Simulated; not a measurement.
# BP (F-43m): modes against uniaxial strain along [110], part 3 of 3

Wanted: the shifts of the zone-centre modes of BP (F-43m) with strain.

DFT LDA, scalar-relativistic, plane waves, PAW; PAW set soft_1.

So far, highest optical mode at the zone centre (no LO-TO term) (cm⁻¹): step 4 (zone-centre response at rest) 821; step 6 (strain 4 %) 819.

### Step 7. A member of the series: uniaxial strain of -4 % along [110] (continued)

Relaxation path:

```csv
step,energy less that of the first step (eV),largest force component (eV/Å),pressure (GPa),volume (Å³)
1,0.0000,0.1067,6.41,21.89
2,-0.0003,0.0576,6.04,21.93
3,-0.0004,0.0002,5.85,21.95
4,-0.0004,0.0001,5.88,21.95
5,-0.0004,0.0001,5.88,21.95
6*,-0.0004,0.0001,5.88,21.95
```

Relaxation steps marked * repeat the geometry before them on a plane-wave basis chosen anew for their cell, so energy and pressure can jump there.

Forces are held to the 4 operations that the run works with; a distortion that breaks them can't arise in this run.

```csv
"conventional cell, symmetrised",before,after,change
a (Å),3.048,3.048,+0.0 %
b (Å),3.177,3.178,+0.0 %
c (Å),4.521,4.531,+0.2 %
volume (Å³/atom),10.95,10.97,+0.2 %
```

The relaxed structure:

```xyz
2
Lattice="-0.0457 2.2012 2.2657 2.2012 -0.0457 2.2657 2.1555 2.1555 0.0000" Properties=species:S:1:pos:R:3 pbc="T T T"
B     0.0000    0.0000    0.0092
P     3.2332    3.2332    3.3893
```

This step gave:

```
pressure          : 5.882 GPa
gap on the k-mesh : 0.6327 eV
volume per atom   : 10.97 Å³
```

The largest force component left is 0.065 meV/Å.

### Step 8. Zone-centre modes of the member: uniaxial strain of -4 % along [110]

The zone-centre modes follow for uniaxial strain of -4 % along [110].

File input.yaml:

```yaml
crystal:
  lattice:
    - [-0.0457345669, 2.2012141237, 2.2656910799]
    - [2.2012141237, -0.0457345669, 2.2656910799]
    - [2.1554795568, 2.1554795568, 0.0]
  atoms:
    - { symbol: B, position: [0.0020411874, 0.0020411874, -0.0020411874] }
    - { symbol: P, position: [0.7479588126, 0.7479588126, 0.7520411874] }
kpoints:
  mp_grid: { grid: [12, 12, 12] }
hamiltonian:
  xc: lda
  pseudopotentials: { kind: paw, paw: { folder: soft_1 }, xc_functional: pbe }
scf:
  occupations: { method: fixed }
output:
  eigenvalues: true
phonons:
  method: dfpt
```

On the command line:

```console
> dft run input.yaml --threads 4 --pin off --max-ram 10240MiB --backend cpu --events-out ev --progress --plain --runs-dir out
```

Numbers of over 12 decimals in the logs are rounded to 6 here.

The program printed:

```text
[...]
Crystal: 2 atoms, lattice volume = 21.947 Å³
Basis set: ecut = 420 eV, 427 PW (Γ), exchange–correlation on 48×48×48 points (8 copies of the dense FFT grid, shifted against one another)
Bands: 8, of which v1, the nominal top of the filled ones, is band 4 counted from 1 (3 counted from 0)
Symmetry: 4 space group operations
k-points: 476 of 1728 (irreducible under 2 space group operations, time reversal used)
[...]
SCF converged after 8 iterations
Free energy (F): -876.589003 eV
[...]
Internal energy: -876.589003 eV  (E = F + TS)
E sigma→0 (E₀):  -876.589003 eV
Fermi energy:    10.253238 eV
[...]
--- Band table (eV; the first three rows and the last of 476) ---
[...]
ASR residual: 5.156e-5 → 0.000e0 eV/Å²; symmetrization residual: 1.626e-7 eV/Å²
  ASR residual per site (eV/Å²): 3.50e-5 5.16e-5
  Γ frequencies (cm⁻¹): 0.00 0.00 0.00 826.19 846.45 862.46
[...]
```

Elapsed: 8 s, on 4 threads of Arm Neoverse V2, shared host; peak memory 0.49 GiB; 29 s of CPU time.

Numbers from this step:

```yaml
sum_rule_residual_before_enforcement: 5.16e-5 eV/Å²
highest_optical_mode_at_the_zone_centre_no_lo_to_term: 862.5 cm⁻¹
lowest_optical_zone_centre_mode: 826.2 cm⁻¹
```

Without the LO-TO term. Patterns of degenerate modes are one choice out of their space. The modes at Γ (shares of kinetic energy by element, %):

```csv
mode,frequency (cm⁻¹),symmetry,B %,P %
1,0.0,acoustic,26,74
2,0.0,acoustic,26,74
3,0.0,acoustic,26,74
4,826.2,B2,74,26
5,846.5,A1,74,26
6,862.5,B1,74,26
```

Without the LO-TO term the lowest optical mode is real, 826 cm⁻¹, and the highest lies at 862.5 cm⁻¹.

For the highest optical mode at the zone centre (no LO-TO term), step 4 gave 821 cm⁻¹; this run, with strain -4 %, gives 862 cm⁻¹ (+5 %).

### Step 9. The series together

The members are set side by side, also those not shown above.

Stress is positive in compression; energies are extrapolated to zero smearing, and E0 is that at rest; the edges not held and the atoms are relaxed in each cell. State of the crystal along the series:

```csv
strain (%),stress along the axis (GPa),free strain along [-110] (%),free strain along [001] (%),E - E0 (meV/atom),gap on mesh (eV)
-4,17.64,0.07382,0.9086,24.21,0.6327
-3,12.88,0.05555,0.6841,13.35,0.7728
-2,8.354,0.03614,0.4575,5.821,0.9043
-1,4.065,0.01879,0.229,1.43,1.028
0,6.79e-5,0,0,0,1.144
1,-3.849,-0.01845,-0.2311,1.375,1.034
2,-7.487,-0.03821,-0.4649,5.375,0.9085
3,-10.92,-0.05636,-0.7006,11.85,0.7744
4,-14.16,-0.073,-0.9386,20.64,0.6044
```

Without the LO-TO term; optical modes are counted from below at rest and tracked from member to member by their patterns, and modes that stay within 0.3 cm⁻¹ of each other stand once; labels, where given, are those at rest; the edges not held and the atoms are relaxed in each cell. Optical modes along the series:

```csv
strain (%),"optical mode 1 T2, moving along [110] (cm⁻¹)","optical mode 2 T2, moving along [001] (cm⁻¹)","optical mode 3 T2, moving along [-110] (cm⁻¹)"
-4,862.5,846.5,826.2
-3,853.1,839.8,824.6
-2,843,833.3,823.2
-1,832.3,827,821.9
0,820.9,820.9,820.9
1,808.9,815,820.1
2,796.2,809.3,819.5
3,783,803.8,819
4,769.2,798.5,818.7
```

Value and slope at zero strain of a cubic (a lower polynomial where under five rows exist) through the rows within 2 % of rest. Slopes at rest:

```csv
mode,frequency (cm⁻¹),shift per percent of strain (cm⁻¹),shift per GPa of compressive stress (cm⁻¹)
"optical mode 1 T2, moving along [110]",820.9,-11.73,2.97
"optical mode 2 T2, moving along [001]",820.9,-6,1.52
"optical mode 3 T2, moving along [-110]",820.9,-0.94,0.24
```

### Step 10. What came out

```
members                                                          : 9
highest optical mode at the zone centre (no LO-TO term), at rest : 820.9 cm⁻¹
Young’s modulus along [110]                                      : 396 GPa
optical mode 1 T2, moving along [110], shift per percent         : -11.73 cm⁻¹
optical mode 2 T2, moving along [001], shift per percent         : -6.00 cm⁻¹
optical mode 3 T2, moving along [-110], shift per percent        : -0.94 cm⁻¹
```

**Reading.** The stress changes by 3.96 GPa for each percent, a Young’s modulus of 396 GPa along [110]. For each percent the free edges respond with -0.02 % along [-110] and -0.23 % along [001]. The strain lowers the symmetry: the level at 820.9 cm⁻¹ splits, into 862.5, 846.5 and 826.2 cm⁻¹ at -4 %. The fastest shift in the table of slopes is -11.7 cm⁻¹ for each percent (optical mode 1 T2, moving along [110]), or 3.0 cm⁻¹ for each GPa of compressive stress. For small strain, the measured shift of a line that Raman or infrared light can see, divided by its slope, estimates the stress, if the state of stress is of this kind. For infrared-active modes these slopes hold for the transverse lines; longitudinal ones carry the field and shift otherwise. These are harmonic frequencies at zero temperature: anharmonic shifts, linewidths and thermal expansion are left out. The PAW files were made for PBE; the program adapts parts of them to the functional of the run, but their partial waves stay those of PBE, an approximation that was not tested in this session. Only the zone centre was solved, so an instability at another wavevector cannot show here.

[Logs are printed without paths, hosts, clocks, repeated set-up lines and the standing remarks that a program may print on its own settings, such as how far it seeks lower states.]

[Hosts, paths, dates, database ids (printed as entryN), source tags and the programs' standing remarks are cut or masked in the printed files.]
